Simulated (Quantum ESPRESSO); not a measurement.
# TePb (Fm-3m): phonons by level of theory, part 4 of 4

Wanted: the same phonon run on TePb (Fm-3m) at several levels.

Quantum ESPRESSO 7.5; DFT LDA, scalar-relativistic, plane waves, GBRV ultrasoft pseudopotentials.

So far, highest optical zone-centre mode (no LO-TO term) (cm⁻¹): step 6 (zone-centre analysis) 33.3; step 11 (PBE GBRV ultrasoft, cell volume +9.1 %) 4.61.

**14. Relaxing the cell and atoms, PBEsol, GBRV ultrasoft**

The potential files change with the level, under the same file names as before.

This step: DFT PBEsol, scalar-relativistic, plane waves, GBRV ultrasoft pseudopotentials (Quantum ESPRESSO 7.5).

relax.in reads:

```
&control
   calculation = 'vc-relax'
   prefix = 'x'
   outdir = './tmp'
   pseudo_dir = './pseudo'
   tprnfor = .true.
   tstress = .true.
   forc_conv_thr = 2.0d-05
   etot_conv_thr = 1.0d-07
   nstep = 40
/
&system
   ibrav = 0
   nat = 2
   ntyp = 2
   ecutwfc = 48
   ecutrho = 288.0
   occupations = 'fixed'
   nbnd = 12
/
&electrons
   conv_thr = 1.0d-11
   mixing_beta = 0.7
   electron_maxstep = 100
/
&ions
/
&cell
   press_conv_thr = 0.2
/
ATOMIC_SPECIES
 Te    127.6000  Te.upf
 Pb    207.2000  Pb.upf
CELL_PARAMETERS angstrom
     0.000000000    3.186938928    3.186938928
     3.186938928    0.000000000    3.186938928
     3.186938928    3.186938928    0.000000000
ATOMIC_POSITIONS crystal
 Te     0.500000000   0.500000000   0.500000000
 Pb     0.000000000   0.000000000   0.000000000
K_POINTS automatic
 8 8 8 0 0 0
```

Started as:

```console
$ OMP_NUM_THREADS=1 mpirun -n 4 pw.x -nk 4 -in relax.in > relax.out
```

The log of the run:

```text
[banners, grids, parts of the stress and lines that vanish by symmetry left out]
[banner, memory and clock lines left out]
Program PWSCF v.7.5

[...]
kinetic-energy cutoff     =      48.0000  Ry
     charge density cutoff     =     288.0000  Ry
     scf convergence threshold =      1.0E-11
[...]
energy convergence thresh.=      1.0E-07
     force convergence thresh. =      2.0E-05
     press convergence thresh. =      2.0E-01
     Exchange-correlation= SLA  PW   PSX  PSC
                           (   1   4  10   8   0   0   0)
[...]
48 Sym. Ops., with inversion, found
[...]
number of k points=    29
[...]
c_bands:  5 eigenvalues not converged
     c_bands:  1 eigenvalues not converged
     c_bands:  3 eigenvalues not converged
     c_bands:  2 eigenvalues not converged
[...]
End of self-consistent calculation
[...]
scf convergence threshold =      1.0E-13
[...]
press convergence thresh. =      2.0E-01
     Exchange-correlation= SLA  PW   PSX  PSC
                           (   1   4  10   8   0   0   0)
[...]
48 Sym. Ops., with inversion, found
[...]
number of k points=    29
[...]
c_bands:  1 eigenvalues not converged
[...]
c_bands:  1 eigenvalues not converged
[...]
End of self-consistent calculation
[...]
highest occupied, lowest unoccupied level (ev):     7.5013    8.1116
!    total energy              =    -190.37857901 Ry
[...]
convergence has been achieved in  23 iterations
[...]
atom    1 type  1   force =    -0.00000000    0.00000000   -0.00000000
     atom    2 type  2   force =     0.00000000   -0.00000000    0.00000000
     Total force =     0.000000     Total SCF correction =     0.000000
[...]
total   stress  (Ry/bohr**3)                   (kbar)     P=        0.05
[...]
XML data file, charge density, pseudopotentials, collected wavefunctions
```

The job ended after 2.3 min (4 MPI ranks of Intel Xeon at 2.50GHz (Skylake/Cascade Lake), shared host; 8.9 min of CPU time).

Step by step:

| step | energy less that of the first step (eV) | largest force (eV/Å) | pressure (GPa) | volume (Å³) |
| --- | --- | --- | --- | --- |
| 1 | 0.0000 | 0.0000 | 1.38 | 64.74 |
| 2 | -0.0034 | 0.0000 | 1.02 | 65.19 |
| 3 | -0.0060 | 0.0000 | 0.64 | 65.70 |
| 4 | -0.0078 | 0.0000 | 0.10 | 66.46 |
| 5 | -0.0079 | 0.0000 | 0.00 | 66.60 |
| 6 | -0.0079 | 0.0000 | 0.00 | 66.61 |
| 7 | -0.0083 | 0.0000 | 0.01 | 66.61 |

| conventional cell, symmetrised | before | after | change |
| --- | --- | --- | --- |
| a (Å) | 6.374 | 6.435 | +1.0 % |
| b (Å) | 6.374 | 6.435 | +1.0 % |
| c (Å) | 6.374 | 6.435 | +1.0 % |
| volume (Å³/atom) | 32.37 | 33.30 | +2.9 % |

Final coordinates:

```cif
data_structure
_symmetry_space_group_name_H-M 'P 1'
_symmetry_Int_Tables_number 1
_cell_length_a 4.5500
_cell_length_b 4.5500
_cell_length_c 4.5500
_cell_angle_alpha 60.000
_cell_angle_beta 60.000
_cell_angle_gamma 60.000
_cell_volume 66.61
loop_
_atom_site_label
_atom_site_type_symbol
_atom_site_fract_x
_atom_site_fract_y
_atom_site_fract_z
_atom_site_occupancy
Te1 Te 0.50000 0.50000 0.50000 1
Pb2 Pb 0.00000 0.00000 0.00000 1
```

This step gave:

```yaml
volume_per_atom: 33.30 Å³
pressure: 0.005 GPa
gap_on_the_k_mesh: 0.6103 eV
```

The volume changes by +2.9 % from the cell with which this run began.

**15. Self-consistent run for the response, PBEsol, GBRV ultrasoft**

scf.in reads:

```
&control
   calculation = 'scf'
   prefix = 'x'
   outdir = './tmp'
   pseudo_dir = './pseudo'
   tprnfor = .true.
   tstress = .true.
/
&system
   ibrav = 0
   nat = 2
   ntyp = 2
   ecutwfc = 40.0
   ecutrho = 240.0
   occupations = 'fixed'
   nbnd = 12
/
&electrons
   conv_thr = 1.0d-12
   mixing_beta = 0.7
   electron_maxstep = 100
/
ATOMIC_SPECIES
 Te    127.6000  Te.upf
 Pb    207.2000  Pb.upf
CELL_PARAMETERS angstrom
     0.000000000    3.217305733    3.217305733
     3.217305733    0.000000000    3.217305733
     3.217305733    3.217305733    0.000000000
ATOMIC_POSITIONS crystal
 Te     0.500000000   0.500000000   0.500000000
 Pb     0.000000000   0.000000000   0.000000000
K_POINTS automatic
 6 6 6 0 0 0
```

Started as:

```console
$ OMP_NUM_THREADS=1 mpirun -n 4 pw.x -nk 4 -in scf.in > scf.out
```

The log of the run:

```text
[banners, grids, parts of the stress and lines that vanish by symmetry left out]
[banner, memory and clock lines left out]
Program PWSCF v.7.5

[...]
kinetic-energy cutoff     =      40.0000  Ry
     charge density cutoff     =     240.0000  Ry
     scf convergence threshold =      1.0E-12
[...]
Exchange-correlation= SLA  PW   PSX  PSC
                           (   1   4  10   8   0   0   0)
[...]
48 Sym. Ops., with inversion, found
[...]
number of k points=    16
[...]
c_bands:  5 eigenvalues not converged
     c_bands:  1 eigenvalues not converged
     c_bands:  5 eigenvalues not converged
     c_bands:  1 eigenvalues not converged
[...]
End of self-consistent calculation
[...]
highest occupied, lowest unoccupied level (ev):     7.5012    8.1112
!    total energy              =    -190.37835815 Ry
[...]
convergence has been achieved in  16 iterations
[...]
atom    1 type  1   force =    -0.00000000   -0.00000000    0.00000000
     atom    2 type  2   force =     0.00000000    0.00000000   -0.00000000
     Total force =     0.000000     Total SCF correction =     0.000000
[...]
total   stress  (Ry/bohr**3)                   (kbar)     P=        0.43
[...]
XML data file, charge density, pseudopotentials, collected wavefunctions
```

Elapsed: 16 s, on 4 MPI ranks; 61 s of CPU time.

Numbers from this step:

```yaml
pressure: 0.04300 GPa
gap_on_the_k_mesh: 0.6100 eV
```

**16. Linear response at Γ, PBEsol, GBRV ultrasoft**

It starts from a fresh copy of the ground state of step 15.

ph.in reads:

```
phonons
&inputph
   prefix = 'x'
   outdir = './tmp'
   fildyn = 'g.dyn'
   tr2_ph = 1.0d-18
   epsil = .true.
/
0.000000000000 0.000000000000 0.000000000000
```

Started as:

```console
$ OMP_NUM_THREADS=1 mpirun -n 4 ph.x -nk 4 -in ph.in > ph.out
```

The log of the run:

```text
[banners, grids, parts of the stress and lines that vanish by symmetry left out]
[banner, memory and clock lines left out]
Program PHONON v.7.5

[...]
Exchange-correlation= PBESOL
                           (   1   4  10   8   0   0   0)
[...]
kinetic-energy cut-off    =      40.0000  Ry
     charge density cut-off    =     240.0000  Ry
     convergence threshold     =      1.0E-18
[...]
Exchange-correlation= PBESOL
                           (   1   4  10   8   0   0   0)
[...]
q = (   0.0000000   0.0000000   0.0000000 )
     49 Sym.Ops. (with q -> -q+G )
     G cutoff =  449.4319  (  27989 G-vectors)     FFT grid: ( 45, 45, 45)
     G cutoff =  299.6213  (  15353 G-vectors)  smooth grid: ( 36, 36, 36)
     number of k points=    16
[...]
Mode symmetry, O_h (m-3m)  point group:
[...]
Dielectric constant
[...]
End of electric fields calculation
          Dielectric constant in cartesian axis
[...]
Ey  (       -0.00000       -5.63547       -0.00000 )
      Ez  (        0.00000       -0.00000       -5.63547 )
           atom    2  Pb    Mean Z*:        5.60086
      Ex  (        5.60086        0.00000       -0.00000 )
      Ey  (        0.00000        5.60086        0.00000 )
      Ez  (       -0.00000       -0.00000        5.60086 )
          Effective charges Sum: Mean:       -0.03461
[...]
Effective charges (d Force / dE) in cartesian axis with asr applied:
           atom    1  Te    Mean Z*:       -5.61817
[...]
atom    2  Pb    Mean Z*:        5.61817
[...]
q = (    0.000000000   0.000000000   0.000000000 )
[...]
freq (    1) =      -0.221662 [THz] =      -7.393865 [cm-1]
     freq (    2) =      -0.221662 [THz] =      -7.393865 [cm-1]
     freq (    3) =      -0.221662 [THz] =      -7.393865 [cm-1]
     freq (    4) =       0.965606 [THz] =      32.209138 [cm-1]
     freq (    5) =       0.965606 [THz] =      32.209138 [cm-1]
     freq (    6) =       0.965606 [THz] =      32.209138 [cm-1]
[...]
Mode symmetry, O_h (m-3m)  point group:
     freq (   1-   3) =         -7.4  [cm-1]   --> T_1u G_15  G_4- I
     freq (   4-   6) =         32.2  [cm-1]   --> T_1u G_15  G_4- I
```

Wall time 2.6 min (4 MPI ranks); 10 min of CPU time.

Numbers from this step:

- miss of the charge sum rule: 0.03461 e
- largest acoustic frequency at the zone centre before the sum rule: -7.39 cm⁻¹
- highest optical zone-centre mode (no LO-TO term): 32.21 cm⁻¹
- lowest optical zone-centre mode: 32.21 cm⁻¹
- mean high-frequency dielectric constant: 34.26
- largest Born charge in size (third of the trace): 5.636 e

Born charge (rows field, columns displacement), before the sum rule (e), principal values of the symmetric part by kind of site:

| atom | atoms with these values | low | middle | high | mean |
| --- | --- | --- | --- | --- | --- |
| Te1 | 1 | -5.64 | -5.64 | -5.64 | -5.64 |
| Pb2 | 1 | 5.60 | 5.60 | 5.60 | 5.60 |

In full for Pb2:

```
5.60 0.00 0.00
0.00 5.60 0.00
0.00 0.00 5.60
```

The acoustic modes at Γ come out as far as 7.4 cm⁻¹ from zero, where they should vanish, a small numerical error; the Born charges miss their sum rule by 0.035 e, which is fair.

**17. Zone-centre analysis, PBEsol, GBRV ultrasoft**

dynmat.in reads:

```
&input
   fildyn = 'g.dyn'
   asr = 'simple'
   fileig = 'dynmat.eig'
   lperm = .true.
/
```

Started as:

```console
$ dynmat.x -in dynmat.in > dynmat.out
```

The log of the run:

```text
[banners, grids, parts of the stress and lines that vanish by symmetry left out]
[banner, memory and clock lines left out]
Program DYNMAT v.7.5

     Reading Dynamical Matrix from file g.dyn
     ...Force constants read
     ...epsilon and Z* read
     A direction for q was not specified:TO-LO splitting will be absent

     Polarizability (A^3 units)
     multiply by 0.082731 for Clausius-Mossotti correction
       176.296839    0.000000    0.000000
         0.000000  176.296839    0.000000
[...]
IR activities are in (D/A)^2/amu units

# mode   [cm-1]    [THz]      IR
    1     -0.00   -0.0000    0.0000
    2      0.00    0.0000    0.0000
    3      0.00    0.0000    0.0000
    4     32.69    0.9801    9.2215
    5     32.69    0.9801    9.2215
    6     32.69    0.9801    9.2215

Electronic dielectric permittivity tensor (relative, adimensional)
[...]
... with zone-center polar mode contributions
[...]
0.000000  310.553705   -0.000000
         0.000000   -0.000000  310.553705
```

Wall time 0.69 s (1 thread).

Read from the output:

| Item | Value |
| --- | --- |
| highest optical zone-centre mode (no LO-TO term) | 32.69 cm⁻¹ |
| lowest optical zone-centre mode | 32.69 cm⁻¹ |
| mean static dielectric constant | 310.6 |

Unit eigenvectors of the mass-weighted matrix after the sum rule; no LO-TO term. Modes at Γ, with each element's share of the kinetic energy:

| mode | frequency (cm⁻¹) | symmetry | Te % | Pb % |
| --- | --- | --- | --- | --- |
| 1 | 0.0 | acoustic | 38 | 62 |
| 2 | 0.0 | acoustic | 38 | 62 |
| 3 | 0.0 | acoustic | 38 | 62 |
| 4 | 32.7 | T1u | 62 | 38 |
| 5 | 32.7 | T1u | 62 | 38 |
| 6 | 32.7 | T1u | 62 | 38 |

With PBEsol and GBRV ultrasoft the highest optical mode lies at 33 cm⁻¹, -1.7 % from the first level, in a cell 2.9 % larger.

**18. Check by a frozen phonon, PBEsol, GBRV ultrasoft**

The atoms are moved along one mode, by 0.015 Å at most in any Cartesian component, and the restoring forces give its frequency without the response code: a check of the response kernel of this functional.

frozen.in reads:

```
&control
   calculation = 'scf'
   prefix = 'x'
   outdir = './tmp'
   pseudo_dir = './pseudo'
   tprnfor = .true.
/
&system
   ibrav = 0
   nat = 2
   ntyp = 2
   ecutwfc = 40.0
   ecutrho = 240.0
   occupations = 'fixed'
   nbnd = 12
/
&electrons
   conv_thr = 1.0d-11
   mixing_beta = 0.7
   electron_maxstep = 100
/
ATOMIC_SPECIES
 Te    127.6000  Te.upf
 Pb    207.2000  Pb.upf
CELL_PARAMETERS angstrom
     0.000000000    3.217305733    3.217305733
     3.217305733    0.000000000    3.217305733
     3.217305733    3.217305733    0.000000000
ATOMIC_POSITIONS crystal
 Te     0.502331143   0.497668857   0.502331143
 Pb    -0.001435677   0.001435677  -0.001435677
K_POINTS automatic
 6 6 6 0 0 0
```

Started as:

```console
$ OMP_NUM_THREADS=1 mpirun -n 4 pw.x -nk 4 -in frozen.in > frozen.out
```

The log of the run:

```text
[banners, grids, parts of the stress and lines that vanish by symmetry left out]
[banner, memory and clock lines left out]
Program PWSCF v.7.5

[...]
kinetic-energy cutoff     =      40.0000  Ry
     charge density cutoff     =     240.0000  Ry
     scf convergence threshold =      1.0E-11
[...]
Exchange-correlation= SLA  PW   PSX  PSC
                           (   1   4  10   8   0   0   0)
[...]
8 Sym. Ops. (no inversion) found
[...]
number of k points=    30
[...]
c_bands:  2 eigenvalues not converged
     c_bands:  1 eigenvalues not converged
     c_bands:  1 eigenvalues not converged
     c_bands:  2 eigenvalues not converged
     c_bands:  1 eigenvalues not converged
     c_bands:  2 eigenvalues not converged
[...]
End of self-consistent calculation
[...]
highest occupied, lowest unoccupied level (ev):     7.4994    8.1135
!    total energy              =    -190.37835132 Ry
[...]
convergence has been achieved in  11 iterations
[...]
atom    1 type  1   force =     0.00000000   -0.00030477   -0.00000000
     atom    2 type  2   force =    -0.00000000    0.00030477    0.00000000
     Total force =     0.000431     Total SCF correction =     0.000008

     XML data file, charge density, pseudopotentials, collected wavefunctions
```

Wall time 17 s (4 MPI ranks); 65 s of CPU time.

This step gave:

| Property | Result |
| --- | --- |
| gap on the k-mesh | 0.6141 eV |
| frequency from the forces | 33.4 cm⁻¹ |
| frequency from linear response | 32.7 cm⁻¹ |

The forces give 33.4 cm⁻¹ against 32.7 cm⁻¹ from linear response after the sum rule and 32.2 cm⁻¹ before it.

**19. Modes along a direction of q (0 0 1)**

dynmat.in reads:

```
&input
   fildyn = 'g.dyn'
   asr = 'simple'
   fileig = 'dynmat.eig'
   q(1) = 0.0
   q(2) = 0.0
   q(3) = 1.0
/
```

Started as:

```console
$ dynmat.x -in dynmat.in > dynmat.out
```

The log of the run:

```text
[banner, memory and clock lines left out]
Program DYNMAT v.7.5

     Reading Dynamical Matrix from file g.dyn
     ...Force constants read
     ...epsilon and Z* read

     Polarizability (A^3 units)
     multiply by 0.082731 for Clausius-Mossotti correction
       176.296839    0.000000    0.000000
         0.000000  176.296839    0.000000
         0.000000    0.000000  176.296839

     IR activities are in (D/A)^2/amu units

# mode   [cm-1]    [THz]      IR
    1     -0.00   -0.0000    0.0000
    2      0.00    0.0000    0.0000
    3      0.00    0.0000    0.0000
    4     32.69    0.9801    9.2215
    5     32.69    0.9801    9.2215
    6     98.42    2.9507    9.2215
```

Wall time 0.66 s (1 thread).

Read from the output:

* highest mode moved by the LO-TO term: 98.42 cm⁻¹

Zone-centre frequencies as printed; negative means imaginary. Modes:

| mode | frequency (cm⁻¹) |
| --- | --- |
| 1 | 0 |
| 2 | 0 |
| 3 | 0 |
| 4 | 32.69 |
| 5 | 32.69 |
| 6 | 98.42 |

The field moves one mode, from 33 to 98 cm⁻¹; the others stay.

**20. All levels side by side**

Simple sum rule. Levels:

| functional | potentials | ecutwfc (Ry) | k mesh | volume (Å³/atom) | pressure (GPa) | gap (eV) | optical mode 1 (cm⁻¹) | optical mode 2 (cm⁻¹) | optical mode 3 (cm⁻¹) | mean ε∞ | CPU time (s) |
| --- | --- | --- | --- | --- | --- | --- | --- | --- | --- | --- | --- |
| LDA | GBRV ultrasoft | 40 | 6x6x6 | 32.37 | 0.02 | 0.53 | 33.27 | 33.27 | 33.27 | 39.41 | 644 |
| PBE | GBRV ultrasoft | 40 | 6x6x6 | 35.3 | 0.03 | 0.801 | 4.61 | 4.61 | 4.61 | 27.78 | 770.7 |
| PBEsol | GBRV ultrasoft | 40 | 6x6x6 | 33.3 | 0.04 | 0.61 | 32.69 | 32.69 | 32.69 | 34.26 | 678.7 |

**21. Summary of results**

* space group after relaxation: Fm-3m
* volume per atom: 32.4 Å³
* gap on the k-mesh: 0.530 eV
* highest optical zone-centre mode (no LO-TO term): 33.3 cm⁻¹
* highest mode moved by the LO-TO term (probably not converged in the k mesh): 95.0 cm⁻¹
* mean high-frequency dielectric constant (probably not converged in the k mesh): 39.4
* largest Born charge in size (third of the trace) (probably not converged in the k mesh): 5.73 e
* mean static dielectric constant (probably not converged in the k mesh): 321.4
* imaginary optical modes at the zone centre, first level (no q mesh in this session): none
* highest listed optical mode, LDA with GBRV ultrasoft: 33.27 cm⁻¹
* highest listed optical mode, PBE with GBRV ultrasoft: 4.61 cm⁻¹
* highest listed optical mode, PBEsol with GBRV ultrasoft: 32.69 cm⁻¹

In words: Counted from their means, the levels span 8.7 % in volume and 121.8 % in the highest listed mode. Levels with a larger cell give a softer mode. ε∞ runs from 27.78 to 39.41 over the levels. At the LDA level the optical modes of TePb (Fm-3m) at the zone centre (no LO-TO term) lie at 33 cm⁻¹. Along the directions run, the highest mode that the macroscopic field moves lies at 95 cm⁻¹. Lattice motion raises the mean dielectric constant from 39.41 to 321.4. The Born charges miss their sum rule by 0.069 e, a sign that the k mesh or the cutoff is short for the field response. ε∞, the Born charges and what follows from them are probably not converged in the k mesh. The Lyddane-Sachs-Teller relation holds: (ωLO/ωTO)² is 8.16 and ε₀/ε∞ is 8.16. These are harmonic frequencies at zero temperature: anharmonic shifts and linewidths and thermal expansion are left out. Spin-orbit coupling is left out, which can matter for the heavy elements here.

Calculation against experiment:

| quantity | measured | LDA GBRV ultrasoft, Quantum ESPRESSO | PBE GBRV ultrasoft, Quantum ESPRESSO | PBEsol GBRV ultrasoft, Quantum ESPRESSO |
| --- | --- | --- | --- | --- |
| lattice constant a (Å) | 6.4397 | 6.374 (-1.0 %) | 6.561 (+1.9 %) | 6.435 (-0.1 %) |
| infrared mode, TO at Gamma (cm⁻¹) | 18 | 33 (+85.0 %) | - | 33 (+81.7 %) |

Measured values from arxiv:1709.02863 (2017) and arxiv:0808.3152 (2008).

How well it matches: The lattice constant a is off by -1.0 % at LDA GBRV ultrasoft, Quantum ESPRESSO: fair agreement. Of the levels listed, nearest comes PBEsol GBRV ultrasoft, Quantum ESPRESSO (-0.1 %). The infrared mode is off by +85.0 % at LDA GBRV ultrasoft, Quantum ESPRESSO: a clear miss. The grades are ours: good and fair within 0.7 and 1.5 % for the lattice constant a and 3 and 7 % for the infrared mode. For lattice constants and infrared mode the calculation has a static lattice, without zero-point motion or thermal expansion (measured at up to 125 K). Limits of convergence are named above.

[Host names and launcher messages were left out of these logs when they were recorded.]

[Logs are printed without paths, hosts, clocks, repeated set-up lines and the standing remarks that a program may print on its own settings, such as how far it seeks lower states.]

[Hosts, paths, dates, database ids (printed as entryN), source tags and the programs' standing remarks are cut or masked in the printed files.]
